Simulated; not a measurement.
# Be2C (Fm-3m): converging a phonon calculation, part 3 of 3

Wanted: convergence of the phonons of Be2C (Fm-3m) against cost.

DFT PBE, scalar-relativistic, plane waves, PAW; PAW set soft_1.

So far, highest frequency on the path or at a solved wavevector (cm⁻¹): step 3 (phonons on a q mesh) 961; step 4 (q mesh 2×2×2) 956; step 5 (q mesh 3×3×3) 957; step 9 (q mesh 2×2×2) 956; step 10 (k-mesh 18×18×18, q mesh 2×2×2) 956. The relaxed cell has a = 4.328 Å (conventional setting).

The database entry behind the starting cell differs from later determinations by our own check (0.1 to 0.3 % short, probably kX units), so it need not match the best structure at ambient conditions.

### Step 12. Another cutoff, cutoff 170 eV, q mesh 2×2×2

The cutoff is set to 170 eV on a small fixed q mesh.

Input file input.yaml:

```yaml
crystal:
  lattice:
    - [0.0, 2.1638806604, 2.1638806604]
    - [2.1638806604, 0.0, 2.1638806604]
    - [2.1638806604, 2.1638806604, 0.0]
  atoms:
    - { symbol: Be, position: [0.25, 0.25, 0.25] }
    - { symbol: Be, position: [0.75, 0.75, 0.75] }
    - { symbol: C, position: [0.0, 0.0, 0.0] }
kpoints:
  mp_grid: { grid: [12, 12, 12] }
hamiltonian:
  xc: pbe
  pseudopotentials: { kind: paw, paw: { folder: soft_1 } }
scf:
  occupations: { method: fixed }
output:
  eigenvalues: true
phonons:
  method: dfpt
  qmesh: [2, 2, 2]
  temperatures: { t_max: 1000, t_step: 50 }
  qpath:
    path:
      - [[0.0, 0.0, 0.0], [0.5, 0.0, 0.5], [0.625, 0.25, 0.625]]
      - [[0.375, 0.375, 0.75], [0.0, 0.0, 0.0], [0.5, 0.5, 0.5], [0.5, 0.25, 0.75], [0.5, 0.0, 0.5]]
    npoints: 10
basis:
  ecutwfc: 170
```

On the command line:

```sh
dft run input.yaml --threads 4 --pin off --max-ram 10240MiB --backend cpu --events-out ev --progress --plain --runs-dir out
```

Numbers of over 12 decimals in the logs are rounded to 6 here.

What it wrote:

```text
Warning: basis.ecutwfc = 170 eV is below the records' recommended 420 eV, and the density's cutoff is lower with it unless basis.ecutrho_ratio is high enough to keep the records' density cutoff: compare with a run at a higher cutoff
[...]
Crystal: 3 atoms, lattice volume = 20.264 Å³
Basis set: ecut = 170 eV, 113 PW (Γ), exchange–correlation on 30×30×30 points (8 copies of the dense FFT grid, shifted against one another)
Bands: 8, of which v1, the nominal top of the filled ones, is band 4 counted from 1 (3 counted from 0)
Symmetry: 48 space group operations
k-points: 72 of 1728
[...]
SCF iter   1: F=—  HF=-434.773341 eV  |F-HF|=—  |Δ(HF+E_count)|=         —  Δρ=7.54e-2  dr2=1.11e0  ethr=3.10e-3  ⟨swp⟩=4.8  Hψ=3632  notcnv=0  defer=92
[...]
SCF iter   8: F=-434.434345 eV  HF=-434.434345 eV  |F-HF|=1.25e-12  |Δ(HF+E_count)|=  3.34e-11  Δρ=1.07e-7  dr2=2.59e-12  ethr=1.00e-12  ⟨swp⟩=5.6  Hψ=2810  notcnv=0
SCF 1 converged in 8 iterations: F = -434.434345 eV  dr2 = 2.59e-12
[...]
k-points: 163 of 1728 (irreducible under 8 space group operations, time reversal used)
[...]
SCF iter   1: F=—  HF=-434.434345 eV  |F-HF|=—  |Δ(HF+E_count)|=         —  Δρ=1.16e-7  dr2=3.40e-12  ethr=1.94e-8  ⟨swp⟩=2.6  Hψ=11622  notcnv=0  defer=237
eigensolver tolerance schedule: the retry pair's looser diagonalisation over-reported the residual by 457109.86 of it (diagonalisation noise at an unbounded share of the residual, at the tolerance the schedule requests for it); recorded, not acted on — ethr = c·dr2/N_el stays at c = 1.0e-1
[...]
SCF iter   2: F=—  HF=-434.434345 eV  |F-HF|=—  |Δ(HF+E_count)|=   2.11e-8  Δρ=4.36e-8  dr2=1.82e-13  ethr=1.00e-12  ⟨swp⟩=4.4  Hψ=5497  notcnv=0
SCF iter   3: F=-434.434345 eV  HF=-434.434345 eV  |F-HF|=1.14e-13  |Δ(HF+E_count)|=  4.55e-13  Δρ=2.27e-8  dr2=4.39e-14  ethr=1.00e-12  ⟨swp⟩=1.0  Hψ=3260  notcnv=0
SCF 2 converged in 3 iterations: F = -434.434345 eV  dr2 = 4.39e-14
[...]
SCF converged after 8 iterations
Free energy (F): -434.434345 eV
[...]
Internal energy: -434.434345 eV  (E = F + TS)
E sigma→0 (E₀):  -434.434345 eV
Fermi energy:    9.700232 eV
[...]
--- Band table (eV; the first three rows and the last of 72) ---
[...]
ASR residual: 2.447e-3 → 0.000e0 eV/Å²; symmetrization residual: 2.848e-7 eV/Å²
  ASR residual per site (eV/Å²): 2.45e-3 2.45e-3 2.48e-4
  Γ frequencies (cm⁻¹): 0.00 0.00 0.00 766.51 766.51 766.51 766.72 766.72 766.72
  Unit cell's response to a homogeneous field, on a k mesh of 12×12×12: 1 representative field direction (Σ response iterations 7)
  ε∞ (high-frequency dielectric tensor):
        7.277100    -0.000000    -0.000000
        0.000000     7.277100    -0.000000
        0.000000     0.000000     7.277100
  ε⁰ (static dielectric tensor): not given — the deck does not say what the cell's rigid motions are, and on a molecule in a box or a wire the rigid rotations would enter the sum over the modes at Γ. For a crystal or a slab, whose only rigid motions are the translations, set phonons.rigid_motions: translations.
  Born effective charges Z* (e; rows j = field, columns β = displacement):
    site 0:
         1.46112    0.00000   -0.00000
        -0.00000    1.46112    0.00000
         0.00000   -0.00000    1.46112
    site 1:
         1.46112    0.00000   -0.00000
        -0.00000    1.46112    0.00000
         0.00000   -0.00000    1.46112
    site 2:
        -2.92224   -0.00000    0.00000
         0.00000   -2.92224   -0.00000
        -0.00000    0.00000   -2.92224
  Z* charge neutrality: 1.500e-4 e pre-enforcement
[...]
optical modes at Γ without the LO–TO term, one row a degenerate level:
      ω (cm⁻¹)  modes    IR ((D/Å)²/amu)
        766.51      3             0.0000
        766.72      3            81.9991
  optical modes at Γ + LO–TO along q̂ = [1.0000, 0.0000, 0.0000]:
      ω (cm⁻¹)  modes    IR ((D/Å)²/amu)
        766.51      3             0.0000
        766.72      2            54.6661
        991.56      1            27.3330
  optical modes at Γ + LO–TO along q̂ = [0.0000, 1.0000, 0.0000]:
      ω (cm⁻¹)  modes    IR ((D/Å)²/amu)
        766.51      3             0.0000
        766.72      2            54.6661
        991.56      1            27.3330
  optical modes at Γ + LO–TO along q̂ = [0.0000, 0.0000, 1.0000]:
      ω (cm⁻¹)  modes    IR ((D/Å)²/amu)
        766.51      3             0.0000
        766.72      2            54.6661
        991.56      1            27.3330
--- Phonons (arbitrary-q DFPT): 3 irreducible q on the 2×2×2 mesh ---
[...]
interpolated dispersion: 63 rows × 9 modes
[...]
```

Wall time 4.3 s (4 threads of Arm Neoverse V2, shared host); peak memory 0.55 GiB.

The run finished; it serves as a test, and its numbers are not taken as the result.

### Step 13. Another cutoff, cutoff 230 eV, q mesh 2×2×2

The cutoff is set to 230 eV on a small fixed q mesh.

Edit input.yaml of step 12 so:

```diff
@@ -28,2 +28,2 @@
 basis:
-  ecutwfc: 170
+  ecutwfc: 230
```

What it wrote:

```text
[...]
Crystal: 3 atoms, lattice volume = 20.264 Å³
Basis set: ecut = 230 eV, 169 PW (Γ), exchange–correlation on 32×32×32 points (8 copies of the dense FFT grid, shifted against one another)
Bands: 8, of which v1, the nominal top of the filled ones, is band 4 counted from 1 (3 counted from 0)
Symmetry: 48 space group operations
k-points: 72 of 1728
[...]
SCF iter   1: F=—  HF=-437.094629 eV  |F-HF|=—  |Δ(HF+E_count)|=         —  Δρ=8.41e-2  dr2=1.88e0  ethr=3.10e-3  ⟨swp⟩=4.8  Hψ=3735  notcnv=0  defer=65
[...]
SCF iter   9: F=-436.489323 eV  HF=-436.489323 eV  |F-HF|=1.14e-13  |Δ(HF+E_count)|=  4.09e-12  Δρ=1.15e-8  dr2=1.57e-14  ethr=1.00e-12  ⟨swp⟩=4.8  Hψ=1836  notcnv=0
SCF 1 converged in 9 iterations: F = -436.489323 eV  dr2 = 1.57e-14
[...]
k-points: 163 of 1728 (irreducible under 8 space group operations, time reversal used)
[...]
SCF iter   2: F=-436.489323 eV  HF=-436.489323 eV  |F-HF|=7.96e-13  |Δ(HF+E_count)|=  3.44e-10  Δρ=8.25e-8  dr2=1.28e-12  ethr=1.00e-12  ⟨swp⟩=5.4  Hψ=5936  notcnv=0
SCF 2 converged in 2 iterations: F = -436.489323 eV  dr2 = 1.28e-12
[...]
SCF converged after 9 iterations
Free energy (F): -436.489323 eV
[...]
Internal energy: -436.489323 eV  (E = F + TS)
E sigma→0 (E₀):  -436.489323 eV
Fermi energy:    9.624719 eV
[...]
--- Band table (eV; the first three rows and the last of 72) ---
[...]
ASR residual: 4.899e-4 → 0.000e0 eV/Å²; symmetrization residual: 1.715e-7 eV/Å²
  ASR residual per site (eV/Å²): 4.90e-4 4.90e-4 1.35e-4
  Γ frequencies (cm⁻¹): 0.00 0.00 0.00 668.13 668.13 668.13 704.55 704.55 704.55
[...]
ε∞ (high-frequency dielectric tensor):
        7.054364    -0.000000    -0.000000
        0.000000     7.054364    -0.000000
        0.000000     0.000000     7.054364
[...]
Born effective charges Z* (e; rows j = field, columns β = displacement):
    site 0:
         1.54243    0.00000    0.00000
        -0.00000    1.54243   -0.00000
        -0.00000    0.00000    1.54243
    site 1:
         1.54243    0.00000    0.00000
        -0.00000    1.54243   -0.00000
        -0.00000    0.00000    1.54243
    site 2:
        -3.08486   -0.00000   -0.00000
         0.00000   -3.08486    0.00000
         0.00000   -0.00000   -3.08486
  Z* charge neutrality: 1.423e-5 e pre-enforcement
[...]
optical modes at Γ without the LO–TO term, one row a degenerate level:
      ω (cm⁻¹)  modes    IR ((D/Å)²/amu)
        668.13      3            91.3791
        704.55      3             0.0000
  optical modes at Γ + LO–TO along q̂ = [1.0000, 0.0000, 0.0000]:
      ω (cm⁻¹)  modes    IR ((D/Å)²/amu)
        668.13      2            60.9194
        704.55      3             0.0000
        949.13      1            30.4597
  optical modes at Γ + LO–TO along q̂ = [0.0000, 1.0000, 0.0000]:
      ω (cm⁻¹)  modes    IR ((D/Å)²/amu)
        668.13      2            60.9194
        704.55      3             0.0000
        949.13      1            30.4597
  optical modes at Γ + LO–TO along q̂ = [0.0000, 0.0000, 1.0000]:
      ω (cm⁻¹)  modes    IR ((D/Å)²/amu)
        668.13      2            60.9194
        704.55      3             0.0000
        949.13      1            30.4597
--- Phonons (arbitrary-q DFPT): 3 irreducible q on the 2×2×2 mesh ---
[...]
interpolated dispersion: 63 rows × 9 modes
[...]
```

Wall time 5.5 s (4 threads); peak memory 0.5 GiB.

The run finished; it serves as a test, and its numbers are not taken as the result.

### Step 14. Another cutoff, cutoff 290 eV, q mesh 2×2×2

The cutoff is set to 290 eV on a small fixed q mesh.

Edit input.yaml of step 13 so:

```diff
@@ -28,2 +28,2 @@
 basis:
-  ecutwfc: 230
+  ecutwfc: 290
```

What it wrote:

```text
[...]
Crystal: 3 atoms, lattice volume = 20.264 Å³
Basis set: ecut = 290 eV, 259 PW (Γ), exchange–correlation on 36×36×36 points (8 copies of the dense FFT grid, shifted against one another)
Bands: 8, of which v1, the nominal top of the filled ones, is band 4 counted from 1 (3 counted from 0)
Symmetry: 48 space group operations
k-points: 72 of 1728
[...]
SCF iter   1: F=—  HF=-437.703749 eV  |F-HF|=—  |Δ(HF+E_count)|=         —  Δρ=8.96e-2  dr2=2.18e0  ethr=3.10e-3  ⟨swp⟩=4.8  Hψ=3746  notcnv=0  defer=66
[...]
SCF iter   8: F=-437.008227 eV  HF=-437.008227 eV  |F-HF|=6.82e-13  |Δ(HF+E_count)|=  2.82e-10  Δρ=1.20e-7  dr2=1.05e-12  ethr=1.00e-12  ⟨swp⟩=4.1  Hψ=2666  notcnv=0
SCF 1 converged in 8 iterations: F = -437.008227 eV  dr2 = 1.05e-12
[...]
k-points: 163 of 1728 (irreducible under 8 space group operations, time reversal used)
[...]
SCF iter   2: F=-437.008227 eV  HF=-437.008227 eV  |F-HF|=9.66e-13  |Δ(HF+E_count)|=  7.61e-10  Δρ=1.26e-7  dr2=2.16e-12  ethr=1.00e-12  ⟨swp⟩=5.6  Hψ=5918  notcnv=0
SCF 2 converged in 2 iterations: F = -437.008227 eV  dr2 = 2.16e-12
[...]
SCF converged after 8 iterations
Free energy (F): -437.008227 eV
[...]
Internal energy: -437.008227 eV  (E = F + TS)
E sigma→0 (E₀):  -437.008227 eV
Fermi energy:    9.588843 eV
[...]
--- Band table (eV; the first three rows and the last of 72) ---
[...]
ASR residual: 2.410e-4 → 0.000e0 eV/Å²; symmetrization residual: 1.079e-7 eV/Å²
  ASR residual per site (eV/Å²): 2.41e-4 2.41e-4 9.17e-5
  Γ frequencies (cm⁻¹): 0.00 0.00 0.00 622.25 622.25 622.25 690.44 690.44 690.44
[...]
ε∞ (high-frequency dielectric tensor):
        6.990951    -0.000000     0.000000
        0.000000     6.990951    -0.000000
        0.000000     0.000000     6.990951
[...]
Born effective charges Z* (e; rows j = field, columns β = displacement):
    site 0:
         1.54156    0.00000    0.00000
        -0.00000    1.54156   -0.00000
        -0.00000    0.00000    1.54156
    site 1:
         1.54156    0.00000    0.00000
        -0.00000    1.54156   -0.00000
        -0.00000    0.00000    1.54156
    site 2:
        -3.08313   -0.00000   -0.00000
         0.00000   -3.08313    0.00000
         0.00000   -0.00000   -3.08313
  Z* charge neutrality: 6.107e-6 e pre-enforcement
[...]
optical modes at Γ without the LO–TO term, one row a degenerate level:
      ω (cm⁻¹)  modes    IR ((D/Å)²/amu)
        622.25      3            91.2766
        690.44      3             0.0000
  optical modes at Γ + LO–TO along q̂ = [1.0000, 0.0000, 0.0000]:
      ω (cm⁻¹)  modes    IR ((D/Å)²/amu)
        622.25      2            60.8511
        690.44      3             0.0000
        919.38      1            30.4255
  optical modes at Γ + LO–TO along q̂ = [0.0000, 1.0000, 0.0000]:
      ω (cm⁻¹)  modes    IR ((D/Å)²/amu)
        622.25      2            60.8511
        690.44      3             0.0000
        919.38      1            30.4255
  optical modes at Γ + LO–TO along q̂ = [0.0000, 0.0000, 1.0000]:
      ω (cm⁻¹)  modes    IR ((D/Å)²/amu)
        622.25      2            60.8511
        690.44      3             0.0000
        919.38      1            30.4255
--- Phonons (arbitrary-q DFPT): 3 irreducible q on the 2×2×2 mesh ---
[...]
interpolated dispersion: 63 rows × 9 modes
[...]
```

Wall time 6.8 s (4 threads); peak memory 0.53 GiB; 24 s of CPU time.

The run finished; it serves as a test, and its numbers are not taken as the result.

### Step 15. Another cutoff, cutoff 360 eV, q mesh 2×2×2

The cutoff is set to 360 eV on a small fixed q mesh.

Edit input.yaml of step 14 so:

```diff
@@ -28,2 +28,2 @@
 basis:
-  ecutwfc: 290
+  ecutwfc: 360
```

What it wrote:

```text
[...]
Crystal: 3 atoms, lattice volume = 20.264 Å³
Basis set: ecut = 360 eV, 331 PW (Γ), exchange–correlation on 40×40×40 points (8 copies of the dense FFT grid, shifted against one another)
Bands: 8, of which v1, the nominal top of the filled ones, is band 4 counted from 1 (3 counted from 0)
Symmetry: 48 space group operations
k-points: 72 of 1728
[...]
ω (cm⁻¹)  modes    IR ((D/Å)²/amu)
[...]
927.83      1            30.3635
  optical modes at Γ + LO–TO along q̂ = [0.0000, 0.0000, 1.0000]:
      ω (cm⁻¹)  modes    IR ((D/Å)²/amu)
        634.30      2            60.7269
        696.03      3             0.0000
        927.83      1            30.3635
--- Phonons (arbitrary-q DFPT): 3 irreducible q on the 2×2×2 mesh ---
[...]
interpolated dispersion: 63 rows × 9 modes
[...]
[key lines of the parts left out:]
SCF converged after 8 iterations
Free energy (F): -437.160988 eV
Fermi energy:    9.595844 eV
```

The job ended after 8.1 s (4 threads; peak memory 0.55 GiB).

The highest optical mode at the zone centre (no LO-TO term) is 696.0 cm⁻¹, +0.1 cm⁻¹ against the base run.

### Step 16. Another cutoff, cutoff 550 eV, q mesh 2×2×2

The cutoff is set to 550 eV on a small fixed q mesh.

Edit input.yaml of step 15 so:

```diff
@@ -28,2 +28,2 @@
 basis:
-  ecutwfc: 360
+  ecutwfc: 550
```

What it wrote:

```text
[...]
Crystal: 3 atoms, lattice volume = 20.264 Å³
Basis set: ecut = 550 eV, 609 PW (Γ), exchange–correlation on 48×48×48 points (8 copies of the dense FFT grid, shifted against one another)
Bands: 8, of which v1, the nominal top of the filled ones, is band 4 counted from 1 (3 counted from 0)
Symmetry: 48 space group operations
k-points: 72 of 1728
[...]
ω (cm⁻¹)  modes    IR ((D/Å)²/amu)
[...]
928.22      1            30.3766
  optical modes at Γ + LO–TO along q̂ = [0.0000, 0.0000, 1.0000]:
      ω (cm⁻¹)  modes    IR ((D/Å)²/amu)
        634.68      2            60.7532
        695.86      3             0.0000
        928.22      1            30.3766
--- Phonons (arbitrary-q DFPT): 3 irreducible q on the 2×2×2 mesh ---
[...]
interpolated dispersion: 63 rows × 9 modes
[...]
[key lines of the parts left out:]
SCF converged after 8 iterations
Free energy (F): -437.178279 eV
Fermi energy:    9.597313 eV
```

Wall time 11 s (4 threads); peak memory 0.7 GiB; 42 s of CPU time.

Frequencies (cm⁻¹) solved at each irreducible wavevector; negative means imaginary. Frequencies by wavevector, by row:

```tsv
q in reciprocal lattice units	star	mode 1	mode 2	mode 3	mode 4	mode 5	mode 6	mode 7	mode 8	mode 9
0 0 0	1	0	0	0	634.7	634.7	634.7	695.9	695.9	695.9
0 0 -0.5	4	419.4	419.4	601.1	601.1	622	662.3	662.3	790.3	797.2
0 -0.5 -0.5	3	398.9	398.9	416.3	605	605	722.9	722.9	772.1	956.3
```

The highest optical mode at the zone centre (no LO-TO term) is 695.9 cm⁻¹, -0.0 cm⁻¹ against the base run.

### Step 17. Summary of results

* mean frequency, q mesh 2×2×2: 612 cm⁻¹
* mean frequency, q mesh 3×3×3: 612 cm⁻¹
* highest optical mode at the zone centre (no LO-TO term), k-mesh 4×4×4: 702 cm⁻¹
* highest optical mode at the zone centre (no LO-TO term), k-mesh 6×6×6: 697 cm⁻¹
* highest optical mode at the zone centre (no LO-TO term), k-mesh 8×8×8: 696 cm⁻¹
* highest optical mode at the zone centre (no LO-TO term), k-mesh 12×12×12: 696 cm⁻¹
* highest optical mode at the zone centre (no LO-TO term), k-mesh 18×18×18: 696 cm⁻¹
* highest optical mode at the zone centre (no LO-TO term), cutoff 170 eV: 767 cm⁻¹
* highest optical mode at the zone centre (no LO-TO term), cutoff 230 eV: 705 cm⁻¹
* highest optical mode at the zone centre (no LO-TO term), cutoff 290 eV: 690 cm⁻¹
* highest optical mode at the zone centre (no LO-TO term), cutoff 360 eV: 696 cm⁻¹
* highest optical mode at the zone centre (no LO-TO term), cutoff 550 eV: 696 cm⁻¹

Over the whole q mesh series, coarse runs included, the mean frequency runs from 612.1 to 613.0 cm⁻¹; from 2×2×2 on it stays within 0.9 cm⁻¹ of the finest run (4×4×4), against a tolerance of 6.1. Over the whole k mesh series, coarse runs included, the lowest mode on the q mesh (acoustic modes at Γ apart) runs from 398.9 to 405.8 cm⁻¹; from 6×6×6 on all solved modes stay within 3.1 cm⁻¹ of the finest run (18×18×18), against a tolerance of 9.6. Over the whole cutoff series, coarse runs included, the lowest mode on the q mesh (acoustic modes at Γ apart) runs from 389.7 to 421.0 cm⁻¹; from 360 eV on all solved modes stay within 0.6 cm⁻¹ of the finest run (550 eV), against a tolerance of 9.6. All runs share the cell relaxed at the base settings, which is not exactly at rest under another k mesh or cutoff. The program warns that the interpolation holds no quadrupole term, so branches close to Γ can be off in this crystal. These are harmonic frequencies at zero temperature: anharmonic shifts, linewidths and thermal expansion are left out.

[Logs are printed without paths, hosts, clocks, repeated set-up lines and the standing remarks that a program may print on its own settings, such as how far it seeks lower states.]

[Hosts, paths, dates, database ids (printed as entryN), source tags and the programs' standing remarks are cut or masked in the printed files.]
